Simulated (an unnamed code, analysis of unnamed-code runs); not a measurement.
# V_Na in NaF (Fm-3m), charge −1, part 2 of 2

One charge state (−1) of a vacancy in NaF (Fm-3m), run in a cell of 54 host atoms with 1 Na taken out.

unnamed code; plane-wave PAW DFT, PBEsol; relaxation and single points of a defect supercell at fixed charge in a uniform background.

So far: The starting structure; Relaxing the atoms, PBEsol.

**3. Levels and charges at this geometry**

Level of this step: plane-wave PAW DFT, PBEsol; single point of a charged defect supercell on the structure relaxed with PBEsol; PAW set soft_1 (unnamed code).

This run also reports how far each state near the gap is spread.

Input file qm1.point/input.yaml:

```yaml
crystal:
  checkpoint: "../qm1.relax_smeared.run"
  host: checkpoint
total_charge: -1
basis:
  ecutwfc: 420
  xc_grid: 2
hamiltonian:
  xc: pbesol
  pseudopotentials: { kind: paw, paw: { folder: soft_1 }, xc_functional: pbe }
kpoints:
  mp_grid: { grid: [1, 1, 1] }
scf:
  occupations: { method: fermi_dirac, width: 0.01 }
  max_iter: 60
output:
  forces: true
  eigenvalues: true
  charged_corrections:
    epsilon: 1.89
    static_epsilon: 5.29
    defect_position: [0.666667, 0.666667, 0.333333]
  eigenstates: { localisation: true }
  populations: true
  band_densities: [{ bands: [v1, v1] }, { bands: [c1, c1] }]
  write_density: true
  write_potential: true
  volumetric_format: npy
checkpoint:
  read: "../qm1.relax_smeared.run"
  write: "../qm1.point.run"
  compress: false
  write_wavefunctions: false
  write_every: 100000
```

Command:

```bash
> dft run input.yaml --threads 4 --pin off --max-ram 7536MiB --backend cpu --events-out ev --progress --plain --runs-dir out
```

Numbers of over 12 decimals in the logs are rounded to 6 here.

What it wrote:

```text
[...]
crystal.checkpoint: the structure is that of <dir>, a `relax` run, at its step 4: its result, under pbesol at a charge of -1 e; 53 atoms read, 0 with a starting moment; crystal.structure_sha256 for this input is
[...]
Crystal: 53 atoms, lattice volume = 669.009 Å³
Basis set: ecut = 420 eV, 13107 PW (Γ), exchange–correlation on 144×144×144 points (8 copies of the dense FFT grid, shifted against one another)
Bands: 265, of which v1, the nominal top of the filled ones, is band 212 counted from 1 (211 counted from 0)
Symmetry: 1 space group operations
[...]
k-points: 1
[...]
SCF iter   1: F=—  HF=-60048.107151 eV  |F-HF|=—  |Δ(HF+E_count)|=         —  Δρ=3.41e-6  dr2=5.16e-8  ethr=3.85e-11  ⟨swp⟩=4.0  Hψ=627  notcnv=0
[...]
SCF iter   2: F=-60048.107151 eV  HF=-60048.107151 eV  |F-HF|=1.08e-8  |Δ(HF+E_count)|=   3.02e-9  Δρ=9.96e-7  dr2=9.31e-9  ethr=1.22e-11  ⟨swp⟩=7.0  Hψ=1360  notcnv=0
SCF 1 converged in 2 iterations: F = -60048.107151 eV  dr2 = 9.31e-9
[...]
SCF converged after 2 iterations
Free energy (F): -60048.107151 eV
[...]
Internal energy: -60048.107151 eV  (E = F + TS)
E sigma→0 (E₀):  -60048.107151 eV
Fermi energy:    3.861479 eV
[...]
--- Forces (eV/Å), atoms counted from 1 ---
  atom   1  Na    -0.00484018     0.00233496    -0.00358240
  atom   2  F     -0.00222492    -0.00381954     0.00196624
  [... 6 atoms left out ...]
  atom   9  Na     0.00070168     0.00474468     0.00019815
  [... 5 atoms left out ...]
  atom  15  Na    -0.00057950     0.00291006     0.00510800
  [... 12 atoms left out ...]
  atom  28  F     -0.00060001    -0.00079138     0.00290832
  [... 3 atoms left out ...]
  atom  32  F     -0.00011727     0.00310742     0.00072734
  [... 1 atom left out ...]
  atom  34  F      0.00022262     0.00238271    -0.00016477
  [... 2 atoms left out ...]
  atom  37  Na    -0.00201875    -0.00495485     0.00378490
  [... 6 atoms left out ...]
  atom  44  F      0.00273366     0.00050262    -0.00000187
  [... 1 atom left out ...]
  atom  46  F     -0.00054746    -0.00041335     0.00094917
  [... 2 atoms left out ...]
  atom  49  Na    -0.00370726     0.00039058     0.00058905
  atom  50  F     -0.00024504    -0.00095197    -0.00324941
  [... 3 atoms left out ...]
  max |Σ_I F_I| component: 6.54e-6 eV/Å
--- Charged-cell corrections in eV (Makov–Payne, q = -1.000 e, ε = 1.890 of the electrons, 5.290 with the ions) ---
[...]
E_corr1          = +1.258024  (monopole, q²α_M/2εL)
  F Makov-Payne    = n/a  (the rows are of the electrons' constant alone; dft place-levels tells what screens the charge)
[...]
--- Band table (eV) ---
[...]
--- Löwdin populations: 53 sites ---
  site symbol       q [e]
     0     Na      8.2180
     1      F      7.7443
  [... 6 atoms left out ...]
     8     Na      8.2120
  [... 5 atoms left out ...]
    14     Na      8.2120
  [... 12 atoms left out ...]
    27      F      7.7519
  [... 3 atoms left out ...]
    31      F      7.7519
  [... 1 atom left out ...]
    33      F      7.7519
  [... 2 atoms left out ...]
    36     Na      8.2120
  [... 6 atoms left out ...]
    43      F      7.7519
  [... 1 atom left out ...]
    45      F      7.7519
  [... 2 atoms left out ...]
    48     Na      8.2120
    49      F      7.7519
  [... 3 atoms left out ...]
  spilling = 0.002975 (of n_electrons = 424.000000)
--- Band densities, each state counted as filled ---
  window                                       electrons  max residual (eV)  cut levels
  bands: [v1, v1]                               2.000000            6.9e-10           1
  bands: [c1, c1]                               2.000000             6.7e-5           0
```

Wall time 4 s (4 threads of Arm Neoverse V1, shared host); peak memory 0.84 GiB; 14 s of CPU time.

States next to the filling edge at the first k-point, on the run's own zero (eigenstates.tsv). The participation number counts the atoms that a state is spread over, of 53; bands count from 0.

| spin | band | energy (eV) | occupation | participation | largest share on | share |
| --- | --- | --- | --- | --- | --- | --- |
| both | 206 | 0.650 | 2.00 | 6.8 | F46 | 0.19 |
| both | 207 | 0.819 | 2.00 | 7.6 | F50 | 0.24 |
| both | 208 | 0.819 | 2.00 | 7.3 | F32 | 0.25 |
| both | 209 | 0.819 | 2.00 | 7.6 | F44 | 0.24 |
| both | 210 | 0.850 | 2.00 | 5.8 | F28 | 0.28 |
| both | 211 | 0.851 | 2.00 | 5.8 | F46 | 0.21 |
| both | 212 | 6.865 | 0.00 | 52.8 | Na3 | 0.02 |
| both | 213 | 9.697 | 0.00 | 28.9 | F51 | 0.05 |
| both | 214 | 9.719 | 0.00 | 28.8 | F6 | 0.10 |
| both | 215 | 9.723 | 0.00 | 38.3 | F24 | 0.04 |
| both | 216 | 9.724 | 0.00 | 40.3 | F38 | 0.04 |

Under PBEsol at the zone centre alone, the highest filled state is spread over 6 of 53 atoms, and the lowest empty one, 6.01 eV above it, is spread over 53 of 53 atoms.

Löwdin populations of the atoms near the centre, and their excess over far atoms of the same element, which can also hold differences between inequivalent host sites (the log counts sites from 0):

| atom | distance from the centre (Å) | electrons | excess |
| --- | --- | --- | --- |
| F44 | 2.47 | 7.752 | 0.007 |
| F32 | 2.47 | 7.752 | 0.007 |
| F46 | 2.47 | 7.752 | 0.007 |
| F28 | 2.47 | 7.752 | 0.007 |
| F34 | 2.47 | 7.752 | 0.007 |
| F50 | 2.47 | 7.752 | 0.008 |
| Na37 | 3.19 | 8.212 | -0.005 |
| Na9 | 3.19 | 8.212 | -0.005 |

Smooth density of the highest filled band in the ac plane at fractional y = 0.667, through the centre, with atoms of Na within 0.45 Å of it.

Ten steps, logarithmic in the rise over the least value, from '0' (-0.09 × 1e-3 Å⁻³) to '9' (1.52 × 1e-3 Å⁻³), each cell a mean:
```
5544444444444444445544433344
4444444344444444444444344444
4444444444444444444444444444
4444444444444444444444444444
4444344444444444444444434444
4444444444443444444444444444
4444444454444444445444444444
4444444456544444446544444444
4444444445544566545544444444
4444444444445788865444444444
4444444434567599987665440444
4444444434578889998887566244
4444444444689988887899854444
4444444444579997666789986444
4444444444468997644568987544
6544444456556787544456787655
5544444445545788754446788755
4444444444445789975556799874
3444444444444589987777799975
4444444444443267888889888975
4444444444444135677799997765
3434444444444444455689987654
4344444444444444445456776545
6444444444444444446544444446
```
Columns run along a (9.8 Å), rows up along c (9.8 Å). Atoms in or near the plane, at fractional coordinates: Na at (0.99, 0.01), Na at (0.99, 0.33), Na at (0.00, 0.67), Na at (0.33, 0.00), Na at (0.34, 0.33), Na at (0.34, 0.66), Na at (0.67, 0.01), Na at (0.67, 0.66).

Smooth density of the lowest empty band in the ac plane at fractional y = 0.667, through the centre, with atoms of Na within 0.45 Å of it.

Ten steps, logarithmic in the rise over the least value, from '_' (0.08 × 1e-2 Å⁻³) to '@' (1.39 × 1e-2 Å⁻³), each cell a mean:
```
%%++==**####****==%%%%--++**####**==**%%====********==++
----++**######****==::--++**######**++----++**********++
******######**####********####****####******************
######################****######################******##
##############****####******####****##############******
****##**####****++****************++++**####**##****++++
++++**######**==--++==**********==--++==****####**++::**
@@**++**####**==**@@##==********==++@@%%==**######**==%%
%%##--**####**++==%%%%====******++--##%%++==**####**++**
--::==**********++----__==********++----__==**********++
********************++++++************++++++************
####**######******************************************##
####****####********************************************
****##**####**++==++******************************++==++
==++**######**--==**--++**********++++++**********--::**
@@++++######**==**@@%%--++********++++++++********====@@
%%**==**######**==##%%--==**********++++++********++--**
--::==**########**==--::==************++++************==
********####**####**************************************
********############************************************
**********##******####**********************************
++************++==++************++----++**********++----
====**********::++++==**********--==**====********----**
@@++++**####**--##@@##==**####**++++@@@@==++******++==@@
```
Columns run along a (9.8 Å), rows up along c (9.8 Å). Atoms in or near the plane, at fractional coordinates: Na at (0.99, 0.01), Na at (0.99, 0.33), Na at (0.00, 0.67), Na at (0.33, 0.00), Na at (0.34, 0.33), Na at (0.34, 0.66), Na at (0.67, 0.01), Na at (0.67, 0.66).

Electrostatic potential energy in the ac plane at fractional y = 0.667, through the centre, with atoms of Na within 0.45 Å of it. With pseudopotentials it is smooth inside the atoms' cores, unlike the true potential.

Values in eV, 13 rows by 16 columns, each cell a mean:
```
-39  -5   6   7  -3 -41 -26   4   7   4 -22 -34  -1   6   6 -14
  5   5   7   8   7   5   3   5   7   7   6   4   5   7   7   6
  6   7   7   6   5   6   7   7   6   5   5   7   7   7   5   4
-24   4   7   5 -16 -31  -2   7   5  -9 -34  -7   6   7   0 -37
-64 -11   6   6 -12 -65 -38   4   6  -4 -57 -51   0   7   4 -33
 -4   0   6   7   6  -3  -7   4   7   7   0  -8   2   7   7   5
  7   7   7   7   6   6   7   7   9   9   9   8   7   7   6   6
 -3   7   7   5  -9 -15   3   8   9  10  10   9   9   7  -1 -18
-59  -2   7   6 -19 -70 -32   5   9   9  10  10   9   8  -1 -56
-23  -3   6   7   4 -14 -17   3   8   9   9  10   9   9   7  -4
  6   6   7   7   7   6   6   6   7   7   8   9   9   8   7   7
  3   7   7   5  -1   1   6   7   6   0  -4   5   8   7   2  -5
-46   1   7   4 -32 -59 -11   6   6 -12 -65 -34   4   6  -3 -59
```
Columns run along a (9.8 Å; values clipped at the 3rd and 97th percentile), rows up along c (9.8 Å). Atoms in or near the plane, at fractional coordinates: Na at (0.99, 0.01), Na at (0.99, 0.33), Na at (0.00, 0.67), Na at (0.33, 0.00), Na at (0.34, 0.33), Na at (0.34, 0.66), Na at (0.67, 0.01), Na at (0.67, 0.66).

From the caveats of place-levels on the PBEsol run of this state at the zone centre alone, each cut to its opening words:

- charge −1: it parts from the run at its places by a charge that spreads by about 2.7 Å along one vector (1.4 Å or more is wide), by its potential at epsilon 1.89, taken [...]
- charge −1: its only k-point is the zone centre, where a defect's energies can be off by tenths of an eV or more
- charge −1: its alignment with the host at atomic sites is doubtful: the cell is too small to show whether the defect's potential has decayed: take a larger one

**4. Results**

```
charge                                                                 : −1
total moment                                                           : none, the run has no spin polarisation
energy gained in the first finished relaxation of this state as set up : 0.85 eV, from the randomly displaced start
largest displacement from the ideal sites                              : 0.16 Å
atoms nearest to the centre                                            : F 2.47, F 2.47, F 2.47, F 2.47, F 2.47, F 2.47 Å
highest filled state at the first k-point                              : spread over 6 of 53 atoms
lowest empty state at the first k-point                                : 6.01 eV above it, spread over 53 of 53 atoms
```

In words: At charge −1 the cell relaxes by 0.85 eV from its start (a figure that depends in part on that start) in its first finished relaxation; after the last one (PBEsol) atoms stand up to 0.16 Å from the ideal sites; at the first k-point the highest filled state is spread over 6 of 53 atoms and the lowest empty one lies 6.01 eV above it. place-levels (PBEsol) holds charge −1 at 0 μB, and puts (0/−1) at 0.49 eV above the valence top, with a gap of 6.20 eV. The energy fell by 0.854 eV from the randomly displaced start; against the sites as typed, F50 ends farthest off, by 0.16 Å. Against a neutral run at the same places, place-levels reads the difference in charge as wide (2.70 Å where it is widest against the cell, wide from 1.39 Å); the carrier so read can be that of either run. Keep in mind: sampling at the zone centre alone can move energies of charged and open-shell states by tenths of an eV or more in cells of this size; PBEsol makes the gap too small and tends to spread out bound carriers.

[Logs are printed without paths, hosts, clocks, repeated set-up lines and the standing remarks that a program may print on its own settings, such as how far it seeks lower states.]

[Hosts, paths, dates, database ids (printed as entryN), source tags and the programs' standing remarks are cut or masked in the printed files.]

[A defect's name tells the site on which it was built; relaxed atoms can leave that site.]

[For some hosts the program warned that the k-mesh of the response run may be too coarse for force constants and the static dielectric constant; such warnings are not shown here.]
